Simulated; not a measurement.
## Formation energy and levels of the substitutional impurity Zr_C in C (Fd-3m)

Aim: at which Fermi levels does Zr_C in C (Fd-3m) change its charge? The model is a cell of 128 host atoms with 1 C taken out and 1 Zr put in.

Main program and level: unnamed code; place-levels on PBEsol runs: charge-transition levels and formation energies with image-charge correction and potential alignment at the atomic sites; PAW set soft_1.

The experiments to compare with:

For C, diamond (bulk crystal), “Enhanced Electron Emission Performance and Air‐Surface Stability in ScO‐Terminated Diamond for Thermionic Energy Converters” (2024, pmc:11600692) quotes earlier work: band gap (experimental band gap used as input) 5.47 eV [Literature experimental gap used as input, no source or temperature given; indirect gap …].

**1. The starting structure**

The cell holds 128 atoms: 127 C and 1 Zr. Cell: a = 10.052 Å, b = 10.052 Å, c = 10.052 Å, α = 60.0°, β = 60.0°, γ = 60.0°. It derives from C (space group Fd-3m). Nearest the centre at fractional (0.500, 0.500, 0.500): Zr85 at 0.00 Å, C86 at 1.54 Å, C54 at 1.54 Å, C78 at 1.54 Å, C84 at 1.54 Å, C53 at 2.51 Å, C55 at 2.51 Å, C83 at 2.51 Å.

Screening for the image-charge correction: ε∞ = 5.87, ε0 = 5.87, from a response run on this crystal (DFPT, PBEsol) at that run's own cell.

The cell's shortest repeat is 10.1 Å.

**2. What was run first**

A transition level is the Fermi level at which two charge states cost the same, so each charge needs its own total energy, at its own relaxed structure.

Each atom starts 0.05 Å or so off its site in a random direction: a symmetric start keeps its symmetry, and would miss off-centre moves and Jahn–Teller distortions. Forces are taken at one point at (¼, ¼, ¼). The cell holds 1 electron more than the neutral one, with a uniform background that keeps it neutral on the whole. The electron count is odd, so at least one spin is unpaired; this run locks the moment at 1 μB.

The sampling was tested on the host first: at the k-points planned (1x1x1 shifted 0.25 0.25 0.25) its energy lies 0.034 eV an atom from the dense-mesh value, so the final energies take a denser sampling.

One state's input; the others differ in charge, spin, start and seed, and in occupations where the table says so.

qm1_M1.relax/input.yaml reads:

```yaml
crystal:
  lattice:
    - [0.0, 7.10752372, 7.10752372]
    - [7.10752372, 0.0, 7.10752372]
    - [7.10752372, 7.10752372, 0.0]
  atoms:
    - { symbol: C, position: [0.0, 0.0, 0.0] }
    - { symbol: C, position: [0.0625, 0.0625, 0.0625] }
[... 50 atom lines left out ...]
    - { symbol: C, position: [0.25, 0.5, 0.5] }
    - { symbol: C, position: [0.3125, 0.5625, 0.5625] }
    - { symbol: C, position: [0.25, 0.5, 0.75] }
    - { symbol: C, position: [0.3125, 0.5625, 0.8125] }
[... 4 atom lines left out ...]
    - { symbol: C, position: [0.25, 0.75, 0.5] }
[... 15 atom lines left out ...]
    - { symbol: C, position: [0.5, 0.25, 0.5] }
    - { symbol: C, position: [0.5625, 0.3125, 0.5625] }
    - { symbol: C, position: [0.5, 0.25, 0.75] }
    - { symbol: C, position: [0.5625, 0.3125, 0.8125] }
[... 2 atom lines left out ...]
    - { symbol: C, position: [0.5, 0.5, 0.25] }
    - { symbol: C, position: [0.5625, 0.5625, 0.3125] }
    - { symbol: Zr, position: [0.5, 0.5, 0.5] }
    - { symbol: C, position: [0.5625, 0.5625, 0.5625] }
    - { symbol: C, position: [0.5, 0.5, 0.75] }
[... 3 atom lines left out ...]
    - { symbol: C, position: [0.5, 0.75, 0.25] }
    - { symbol: C, position: [0.5625, 0.8125, 0.3125] }
    - { symbol: C, position: [0.5, 0.75, 0.5] }
[... 15 atom lines left out ...]
    - { symbol: C, position: [0.75, 0.25, 0.5] }
[... 5 atom lines left out ...]
    - { symbol: C, position: [0.75, 0.5, 0.25] }
[... 1 atom line left out ...]
    - { symbol: C, position: [0.75, 0.5, 0.5] }
[... 10 atom lines left out ...]
    - { symbol: C, position: [0.8125, 0.8125, 0.8125] }
  host:
    repeats: [4, 4, 4]
    atoms:
      - { symbol: C, position: [0.0, 0.0, 0.0] }
      - { symbol: C, position: [0.25, 0.25, 0.25] }
total_charge: -1
basis:
  ecutwfc: 420
  xc_grid: 2
hamiltonian:
  xc: pbesol
  pseudopotentials: { kind: paw, paw: { folder: soft_1 }, xc_functional: pbe }
kpoints:
  mp_grid: { grid: [1, 1, 1], shift: [0.25, 0.25, 0.25] }
magnetization:
  spin_polarized: true
  initial_magnetization: 1
  spin_locking: { lock_magnetization: hard }
scf:
  occupations: { method: fixed }
  max_iter: 60
output:
  forces: true
  charged_corrections:
    epsilon: 5.87
    static_epsilon: 5.87
    defect_position: [0.5, 0.5, 0.5]
relax:
  f_tol: 0.02
  max_steps: 80
  random_displacement: { amplitude: 0.05, seed: 3239 }
checkpoint:
  write: "../qm1_M1.relax.run"
  compress: false
  write_wavefunctions: true
  write_every: 100000
```

Command:

```sh
$ dft run input.yaml --threads 4 --pin off --max-ram 7536MiB --backend cpu --events-out ev --progress --plain --runs-dir out
```

The relaxed structure is kept and the sampling changed to a 2×2×2 shifted mesh.

The run of this state that the levels use, under PBEsol:

qm1_M1.point/input.yaml reads:

```yaml
crystal:
  checkpoint: "../qm1_M1.relax.run"
  host: checkpoint
total_charge: -1
basis:
  ecutwfc: 420
  xc_grid: 2
hamiltonian:
  xc: pbesol
  pseudopotentials: { kind: paw, paw: { folder: soft_1 }, xc_functional: pbe }
kpoints:
  mp_grid: { grid: [2, 2, 2], shift: [0.5, 0.5, 0.5] }
magnetization:
  spin_polarized: true
  initial_magnetization: 1
  spin_locking: { lock_magnetization: hard }
scf:
  occupations: { method: fermi_dirac, width: 0.01 }
  max_iter: 60
output:
  forces: true
  eigenvalues: true
  charged_corrections:
    epsilon: 5.87
    static_epsilon: 5.87
    defect_position: [0.5, 0.5, 0.5]
  eigenstates: { localisation: true }
  populations: true
  efg: {}
  band_densities: [{ bands: [v1, v1] }, { bands: [c1, c1] }]
  write_density: true
  write_potential: true
  volumetric_format: npy
checkpoint:
  read: "../qm1_M1.relax.run"
  write: "../qm1_M1.point.run"
  compress: false
  write_wavefunctions: false
  write_every: 100000
```

Relaxations under PBEsol at one point at (¼, ¼, ¼); times on 4 threads of Arm Neoverse V2, shared host:

```csv
charge,moment (μB),occupations,outcome,steps,largest displacement against the far atoms (Å),time
−1,1,fixed,converged,9,0.41,3.7 min
0,0,fixed,converged,10,0.45,1.9 min
+1,1,fixed,converged,31,0.48,14 min
```

Single points under PBEsol at a 2×2×2 shifted mesh; times on 4 threads of Arm Neoverse V2, shared host:

```csv
charge,moment (μB),occupations,outcome,time
−1,1,fermi-dirac,converged,4.5 min
0,0,fermi-dirac,converged,1.8 min
+1,1,fermi-dirac,converged,3.5 min
```

Distances (Å) from Zr85 to the nearest atoms after relaxation with PBEsol:

```csv
charge,moment (μB),1.,2.,3.,4.,5.,6.
−1,1,C 1.92,C 1.92,C 1.92,C 1.95,C 2.52,C 2.53
0,0,C 1.88,C 1.88,C 1.88,C 2.11,C 2.24,C 2.24
+1,1,C 1.89,C 1.89,C 1.90,C 2.10,C 2.23,C 2.23
```

**3. place-levels, PBEsol**

A charged cell interacts with its images and the background, and its potential has another zero than the host's. place-levels removes the first by a point-charge model, screened by the static dielectric constant since the ions have relaxed around the charge, and the second by comparing potentials at atoms far from the defect.

The host is a run of the defect-free crystal in the same cutoffs, grids and k-points, so that basis and sampling errors cancel in part in the differences. The host is run in a cell of 2 atoms on a matching mesh. Its band edges are searched through the zone by a band path, so the gap is smaller than, or equal to, that on the mesh. Chemical potentials are energies per atom of C (diamond) and Zr (hcp), run with the same functional and cutoff. Carbon is taken as diamond, which semilocal functionals can put about 0.1 eV an atom over graphite.

levels.point.yaml reads:

```yaml
host:
  run: host.point.run
states: [qm1_M1.point.run, q0.point.run, qp1_M1.point.run]
geometry_from:
  qm1_M1.point.run: qm1_M1.relax.run
  q0.point.run: q0.relax.run
  qp1_M1.point.run: qp1_M1.relax.run
  host.point.run: host.relax.run
chemical_potentials:
  C:
    energy: -246.668769
    dataset: "<sha256 of the dataset>"
  Zr:
    energy: -4128.657741
    dataset: "<sha256 of the dataset>"
epsilon: 5.87
static_epsilon: 5.87
vertical:
  - { from: qm1_M1.point.run, to: qm1_M1.point_neutral.run }
  - { from: qp1_M1.point.run, to: qp1_M1.point_neutral.run }
```

Command:

```sh
$ dft place-levels levels.point.yaml -- --threads 4 --pin off --max-ram 7536MiB
```

Numbers of over 12 decimals in the logs are rounded to 6 here.

Log:

```text
[... repeated set-up lines and file paths are left out, and long positions are rounded to six places ...]
(+1/0) 0.201 eV above the valence edge, 3.819 eV under the conduction edge
(0/-1) 4.020 eV above the valence edge (+4.054 eV without the band-filling correction), 0.000 eV under the conduction edge
formation energy of charge +1: +13.446 eV with the Fermi level at the valence edge
formation energy of charge 0: +13.647 eV with the Fermi level at the valence edge
formation energy of charge -1: +17.667 eV with the Fermi level at the valence edge
vertical -1 to 0: no energy, since no alignment is typed
  the change from vertical[0].from (qm1_M1.point.run) to vertical[0].to (qm1_M1.point_neutral.run): by its potential at epsilon 5.87 it stands at 0.503 0.503 0.507, with an rms radius of about 2.1 Å (1.2 1.2 1.2 Å across the planes of the cell's vectors); [...]
vertical +1 to 0: no energy, since no alignment is typed
  the change from vertical[1].from (qp1_M1.point.run) to vertical[1].to (qp1_M1.point_neutral.run): by its potential at epsilon 5.87 it stands at 0.555 0.481 0.481, with an rms radius of about 2.6 Å (1.4 1.6 1.6 Å across the planes of the cell's vectors); [...]
  edges by pbesol, gap 4.020 eV; the host is sampled to repeats of 20.10 Å
  the defect's cells are sampled to repeats of 20.10 Å, like sampling
  charge +1: -35455.6790 eV with its correction of +0.711 eV, at epsilon 5.87, aligned at sites: +0.3153 eV, mean over 41 atomic sites at or beyond 5.03 Å from the defect at [0.5000, 0.5000, 0.5000], with -0.000000 for the charge's moments and without [...]
  charge 0: +0.000 eV for its dipole among its images, +0.000 omitted
  charge -1: -35424.3564 eV with its correction of -0.031 eV, at epsilon 5.87, aligned at sites: +0.4265 eV, mean over 41 atomic sites at or beyond 5.03 Å from the defect at [0.5000, 0.5000, 0.5000], with +0.000000 for the charge's moments and without [...]
  states[0] (qm1_M1.point.run): levels filled in part (TS 0.003 eV): its energy is of no whole electron's
  of states[2] (qp1_M1.point.run): it parts from the run at its places by a charge that spreads by about 1.6 Å along one vector (1.4 Å or more is wide), by its potential at epsilon 5.87, taken for that of held ions (one typed too small widens it), where the [...]
  of states[1] (q0.point.run): its alignment with the host at atomic sites is doubtful: the mean over the far sites moves by +0.0512 eV from their farther parts to their nearer, more than 0.05 eV. [...]
  of states[0] (qm1_M1.point.run): a band-filling correction moves a carrier to the host's band edge, which changes its energy by -0.034 eV; [...]
  vertical[0].from (qm1_M1.point.run): levels filled in part (TS 0.003 eV): its energy is of no whole electron's
  of vertical[1].from (qp1_M1.point.run): it parts from the run at its places by a charge that spreads by about 1.6 Å along one vector (1.4 Å or more is wide), by its potential at epsilon 5.87, taken for that of held ions (one typed too small widens it), [...]
```

The job ended after 0.41 s (4 threads of Arm Neoverse V2, shared host).

Levels between the charges placed, in eV above the valence top:

```csv
,gap (eV),(+1/0),(0/−1)
PBEsol,4.02,0.20,4.02
```

Corrections by state:

```csv
charge,moment (μB),image terms and alignment (eV),band filling (eV),ε used,"over the lowest of its charge, as the program ranks them, band filling apart (eV)"
+1,1.0,0.711,-,5.87,0.000
0,0.0,0.000,-,-,0.000
−1,1.0,-0.031,-0.034,5.87,0.000
```

The charged structures listed were also run neutral, and place-levels reads from each pair, by the potential or the spins, how wide the charge is by which they differ; that can be the carrier of either run.

```csv
charge,rms radius (Å),spread where it is widest against the cell (Å),wide from (Å),reading
+1,2.6,1.58,1.42,wide
−1,2.1,1.22,1.42,narrow
```

The neutral runs of these pairs need not share the spin of the lowest neutral state, and very wide values only mean spread over the cell.

From the program's caveats on the states, each cut to its opening words:

- charge +1 (1 μB): it parts from the run at its places by a charge that spreads by about 1.6 Å along one vector (1.4 Å or more is wide), by its potential at epsilon 5.87, taken [...]
- charge 0: its alignment with the host at atomic sites is doubtful: the mean over the far sites moves by +0.0512 eV from their farther parts to their nearer, more than [...]
- charge −1 (1 μB): a band-filling correction moves a carrier to the host's band edge, which changes its energy by -0.034 eV
- charge −1 (1 μB): its alignment with the host at atomic sites is doubtful: the mean over the far sites moves by +0.0658 eV from their farther parts to their nearer, more than [...]

Chemical potentials of the elements' reference phases, run alike. Formation energies (elemental references), with the Fermi level at the valence top and at the conduction bottom (gap 4.02 eV):

```csv
charge,at valence top (eV),at conduction bottom (eV),correction included (eV)
+1,13.45,17.47,0.71
0,13.65,13.65,0.00
−1,17.67,13.65,-0.07
```

Fermi level (eV), lowest formation energy (eV) and a bar from the least value:
```
     0.00      13.45 
     0.37      13.65 ##############################
     0.73      13.65 ##############################
     1.10      13.65 ##############################
     1.46      13.65 ##############################
     1.83      13.65 ##############################
     2.19      13.65 ##############################
     2.56      13.65 ##############################
     2.92      13.65 ##############################
     3.29      13.65 ##############################
     3.65      13.65 ##############################
     4.02      13.65 ##############################
```

**4. The same at the relaxations' own k-points**

The relaxations' own energies give the levels at their sampling, for comparison.

levels.relax_mesh.yaml reads:

```yaml
host:
  run: host.relax.run
states: [qm1_M1.relax.run, q0.relax.run, qp1_M1.relax.run]
chemical_potentials:
  C:
    energy: -246.668769
    dataset: "<sha256 of the dataset>"
  Zr:
    energy: -4128.657741
    dataset: "<sha256 of the dataset>"
```

Command:

```sh
$ dft place-levels levels.relax_mesh.yaml -- --threads 4 --pin off --max-ram 7536MiB
```

Log:

```text
(+1/0) 0.119 eV above the valence edge, 3.892 eV under the conduction edge
(0/-1) 4.084 eV above the valence edge, in the conduction band
formation energy of charge +1: +12.626 eV with the Fermi level at the valence edge
formation energy of charge 0: +12.745 eV with the Fermi level at the valence edge
formation energy of charge -1: +16.828 eV with the Fermi level at the valence edge
  edges by pbesol, gap 4.011 eV; the host is sampled to repeats of 10.05 Å
[... the lines on each state left out ...]
```

It took 0.13 s on 4 threads.

Levels between neighbouring charges, in eV above the valence top:

```csv
,gap (eV),(+1/0),(0/−1)
"one point at (¼, ¼, ¼)",4.01,0.12,4.08
a 2×2×2 shifted mesh,4.02,0.20,4.02
```

Going from one point at (¼, ¼, ¼) to a 2×2×2 shifted mesh moves the levels that carry no band-filling term by up to 0.08 eV and formation energies against the elements by up to 0.90 eV; band-filling terms, which differ between samplings, are in these energies.

**5. Outcome**

```
gap of the host                                                             : 4.02 eV (PBEsol)
level (plus 1/0)                                                            : 0.20 eV above the valence top
level (0/minus 1)                                                           : 4.02 eV above the valence top, at the conduction bottom (4.05 eV above the valence top without the band-filling term)
lowest of the charges placed, just above the valence top (0.02 eV)          : +1
lowest of the charges placed, just below the conduction bottom (0.02 eV)    : 0
lowest formation energy at mid-gap of the charges run, elemental references : 13.65 eV
```

What this shows: Of the charges placed (−1, 0 and +1), the lowest changes at 0.20 eV (+1/0) above the valence top, in a gap of 4.02 eV. (+1/0) lies nearer to a band edge than the share of the finite-size correction in it (0.71 eV), and that correction holds for a localised charge alone. Charges above +1 were not placed, so these runs say nothing of levels that involve them. States placed: +1 at 1 μB; 0 at 0 μB; −1 at 1 μB. Other spin states or structures, where not listed, weren't placed. The program finds carriers beyond a band edge of the host and adds a band-filling term at charge −1 (-0.03 eV); steps to such a charge show no bound level, and a defect level inside a band would be read the same way. Zr is taken at its element; compounds, which aren't counted here, bound the chemical potentials and would shift these formation energies. Going from one point at (¼, ¼, ¼) to a 2×2×2 shifted mesh moves the levels that carry no band-filling term by up to 0.08 eV and formation energies against the elements by up to 0.90 eV; band-filling terms, which differ between samplings, are in these energies. The program doubts the alignment of potentials for at least one state, a sign that the cell is small. Limits: PBEsol makes the gap too small and tends to spread out bound carriers; force components of up to 0.47 eV/Å remain in a run at the final settings.

Calculation against experiment:

| quantity | measured | PBEsol |
| --- | --- | --- |
| band gap (least gap of the host) (eV) | 5.47 | 4.02 (-1.45 eV) |

Measured values from pmc:11600692 (2024).

How well it matches: The band gap is off by -1.45 eV: a clear miss. Local and semilocal functionals usually give gaps below the measured ones. Zero-point and thermal motion shift the measured gap.

[Logs are printed without paths, hosts, clocks, repeated set-up lines and the standing remarks that a program may print on its own settings, such as how far it seeks lower states.]

[Hosts, paths, dates, database ids (printed as entryN), source tags and the programs' standing remarks are cut or masked in the printed files.]

[Where a table of states has a column of steps, it counts the stored structures, which are thinned; the runs took as many ionic steps or more.]

[A defect's name tells the site on which it was built; relaxed atoms can leave that site.]

[For some hosts the program warned that the k-mesh of the response run may be too coarse for force constants and the static dielectric constant; such warnings are not shown here.]
